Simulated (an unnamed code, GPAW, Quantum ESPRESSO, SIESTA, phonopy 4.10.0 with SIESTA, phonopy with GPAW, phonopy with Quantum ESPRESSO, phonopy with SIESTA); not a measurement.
# CsLiMoO4 (F-43m): zone-centre modes from displaced atoms, part 3 of 3

Wanted: relaxed cell and Γ modes of CsLiMoO4 (F-43m), from more than one program.

Quantum ESPRESSO 7.5; DFT LDA, plane waves, GBRV ultrasoft pseudopotentials (first level; the others are named where they enter).

So far, highest optical zone-centre mode (no LO-TO term) (cm⁻¹): step 5 (from forces to phonons, Quantum ESPRESSO LDA (own cell)) 975; step 8 (from forces to phonons, GPAW LDA (own cell)) 963.

**12. Force constants by phonopy, SIESTA LDA DZP (own cell)**

Level of this step: DFT LDA, numerical atomic orbitals (DZP), PseudoDojo norm-conserving pseudopotentials converted to PSML (phonopy 4.10.0 with SIESTA).

Contents of phonons.py:

```python
import numpy as np
import phonopy

ph = phonopy.load('phonopy_disp.yaml', produce_fc=False, is_nac=False)
f = np.load('forces.npy')
ph.forces = f - f.mean(axis=1, keepdims=True)
ph.produce_force_constants()
ph.symmetrize_force_constants()
ph.run_qpoints([[0, 0, 0]])
print('THz', np.round(ph.qpoints.frequencies[0], 3))
ph.set_irreps([0, 0, 0], degeneracy_tolerance=0.05)
ph.show_irreps()
```

On the command line:

```bash
$ python phonons.py
```

The log of the run:

```text
THz [-2.623 -2.623 -2.623 -0.     0.     0.     1.418  1.418  1.418  8.397
  8.397  9.114  9.114  9.114 16.111 16.111 16.111 27.423 27.423 27.423
 28.769]

-------------------------------
  Irreducible representations
-------------------------------
q-point: [0. 0. 0.]
Point group: -43m
Point group at q-point: -43m

Original rotation matrices:

     1         2         3         4         5         6
 --------  --------  --------  --------  --------  --------
  1  0  0   0  1  0   0  0  1  -1 -1 -1  -1 -1 -1   1  0  0
  0  1  0   0  0  1  -1 -1 -1   1  0  0   0  0  1  -1 -1 -1
  0  0  1  -1 -1 -1   1  0  0   0  1  0   0  1  0   0  0  1

     7         8         9        10        11        12
 --------  --------  --------  --------  --------  --------
[...]
13        14        15        16        17        18
 --------  --------  --------  --------  --------  --------
[...]
19        20        21        22        23        24
[...]
Transformation matrix:

 0.000  0.500  0.500
-0.500 -0.500  0.000
 0.500  0.000  0.500

Rotation matrices after transformation matrix:

     E        S4        C2        S4        C2        sgd
[...]
C2        sgd       C3        sgd       C3        S4
[...]
C3        sgd       C3        S4        C3        S4
 --------  --------  --------  --------  --------  --------
[...]
C3        sgd       C3        sgd       C3        S4
 --------  --------  --------  --------  --------  --------
[...]
0  0  1   0  0 -1   0  0 -1   0  0  1   0  0 -1   0  0  1
 -1  0  0   0 -1  0   1  0  0   0  1  0  -1  0  0   0 -1  0

Character table:

  1 (  -2.623): T1
    ( 3,   0.0) ( 1,   0.0) ( 1, 180.0) ( 1,   0.0) ( 1, 180.0) ( 1, 180.0)
    ( 1, 180.0) ( 1, 180.0) ( 0,   0.0) ( 1, 180.0) ( 0,   0.0) ( 1,   0.0)
    ( 0,   0.0) ( 1, 180.0) ( 0,   0.0) ( 1,   0.0) ( 0,   0.0) ( 1,   0.0)
[...]
4 (  -0.000): T2
[...]
7 (   1.418): T2
[...]
10 (   8.397): E
[...]
12 (   9.114): T2
[...]
15 (  16.111): T2
[...]
18 (  27.423): T2
[...]
21 (  28.769): A1
[...]
( 1,   0.0) ( 1,   0.0) ( 1,   0.0) ( 1,   0.0) ( 1,   0.0) ( 1,   0.0)
    ( 1,   0.0) ( 1,   0.0) ( 1,   0.0) ( 1,   0.0) ( 1,   0.0) ( 1,   0.0)
```

Numbers from this step:

| Item | Value |
| --- | --- |
| highest optical zone-centre mode (no LO-TO term) | 959.6 cm⁻¹ |
| lowest optical zone-centre mode | -87.51 cm⁻¹ |

No LO-TO term; unit eigenvectors of the mass-weighted matrix. Modes at Γ, with each element's share of the kinetic energy (negative means imaginary):

```csv
mode,frequency (cm⁻¹),symmetry,Cs %,Li %,Mo %,O %
1,-87.5,T1,0,0,0,100
2,-87.5,T1,0,0,0,100
3,-87.5,T1,0,0,0,100
4,0.0,T2,44,2,32,21
5,0.0,T2,44,2,32,21
6,0.0,T2,44,2,32,21
7,47.3,T2,56,1,24,19
8,47.3,T2,56,1,24,19
9,47.3,T2,56,1,24,19
10,280.1,E,0,0,0,100
11,280.1,E,0,0,0,100
12,304.0,T2,0,2,21,77
13,304.0,T2,0,2,21,77
14,304.0,T2,0,2,21,77
15,537.4,T2,0,93,7,0
16,537.4,T2,0,93,7,0
17,537.4,T2,0,93,7,0
18,914.7,T2,0,2,16,82
19,914.7,T2,0,2,16,82
20,914.7,T2,0,2,16,82
21,959.6,A1,0,0,0,100
```

The highest optical mode goes from 975 cm⁻¹ in the first level to 960 cm⁻¹, in a cell 1.7 % larger, which alone would push it that way.

**13. The two compared: Quantum ESPRESSO LDA GBRV ultrasoft 45 (own cell) and SIESTA LDA DZP (own cell)**

Worked out from the results:

```yaml
root_mean_square_difference: 13.61 cm⁻¹
largest_difference: 18.02 cm⁻¹
```

The 12 of 18 modes that differ most. Frequencies side by side:

```csv
q (reciprocal lattice),mode,Quantum ESPRESSO LDA GBRV ultrasoft 45 (own cell) (cm⁻¹),SIESTA LDA DZP (own cell) (cm⁻¹)
0 0 0,1,-99.05,-87.51
0 0 0,2,-99.05,-87.51
0 0 0,3,-99.05,-87.51
0 0 0,10,292.1,280.1
0 0 0,11,292.1,280.1
0 0 0,12,320.7,304
0 0 0,13,320.7,304
0 0 0,14,320.7,304
0 0 0,18,896.7,914.7
0 0 0,19,896.7,914.7
0 0 0,20,896.7,914.7
0 0 0,21,975.3,959.6
```

The largest difference on the solved modes is 18.0 cm⁻¹, 1.8 % of the first level's highest frequency, on a mode that goes from 897 to 915 cm⁻¹.

**14. The ladder**

Results are set side by side.

Optical modes at the zone centre, no LO-TO term. Levels:

```csv
level,volume (Å³/atom),highest (cm⁻¹),median (cm⁻¹),lowest optical (cm⁻¹),imaginary modes
Quantum ESPRESSO LDA GBRV ultrasoft 45 (own cell),20.11,975.3,320.7,-99,3
GPAW LDA 650 (own cell),20.2,963.1,328.6,-97.7,3
SIESTA LDA DZP (own cell),20.46,959.6,304,-87.5,3
```

The highest mode spans 959.6 to 975.3 cm⁻¹ over the rows.

**15. What came out**

| Quantity | Value |
| --- | --- |
| space group after relaxation | F-43m |
| highest and lowest optical mode, Quantum ESPRESSO LDA GBRV ultrasoft 45 (own cell) | 975 and -99 cm⁻¹ |
| highest and lowest optical mode, GPAW LDA 650 (own cell) | 963 and -98 cm⁻¹ |
| highest and lowest optical mode, SIESTA LDA DZP (own cell) | 960 and -88 cm⁻¹ |
| highest optical zone-centre mode (no LO-TO term) (first level) | 975.3 cm⁻¹ |

What this shows: With Quantum ESPRESSO LDA the optical modes of CsLiMoO4 at the zone centre run from 99i to 975 cm⁻¹, so the structure is a saddle point at this level. Without the LO-TO term the highest polar mode is the transverse one. Each in its own relaxed cell, GPAW LDA 650 misses Quantum ESPRESSO LDA GBRV ultrasoft 45 by 0.91 %, and SIESTA LDA DZP, the farthest, misses it by 1.4 % of its highest frequency (root mean square). GPAW LDA 650 (own cell) and SIESTA LDA DZP (own cell) stand 2.1 % apart by the same measure. Imaginary modes count as negative numbers here; near zero a small change of the force constants moves a frequency far, so these shares overstate differences in soft modes and another measure could rank the levels otherwise. Every level has imaginary modes at the zone centre, so this structure is a saddle point. No LO-TO term was added to the displaced-cell results, so polar modes near Γ lack their splitting. These are harmonic frequencies at zero temperature: anharmonic shifts and linewidths and thermal expansion are left out. Spin-orbit coupling is left out, which can matter for the heavy elements here. The unnamed code's run uses PAW files made for PBE under another functional. The structure comes from a database and need not be the phase that is stable at ambient conditions.

Wall times in the study that this comes from, which may hold more runs than are used here (LDA, CsLiMoO4, 7 atoms, k-mesh 4×4×4), on shared hosts:

| program | run | cutoff | basis | supercell | hardware | wall time |
| --- | --- | --- | --- | --- | --- | --- |
| unnamed code | SCF | 420 eV | – | – | 4 threads of Intel Xeon at 2.70GHz | 2.2 s |

[Host names and launcher messages were left out of these logs when they were recorded.]

[Logs are printed without paths, hosts, clocks, repeated set-up lines and the standing remarks that a program may print on its own settings, such as how far it seeks lower states.]

[Hosts, paths, dates, database ids (printed as entryN), source tags and the programs' standing remarks are cut or masked in the printed files.]
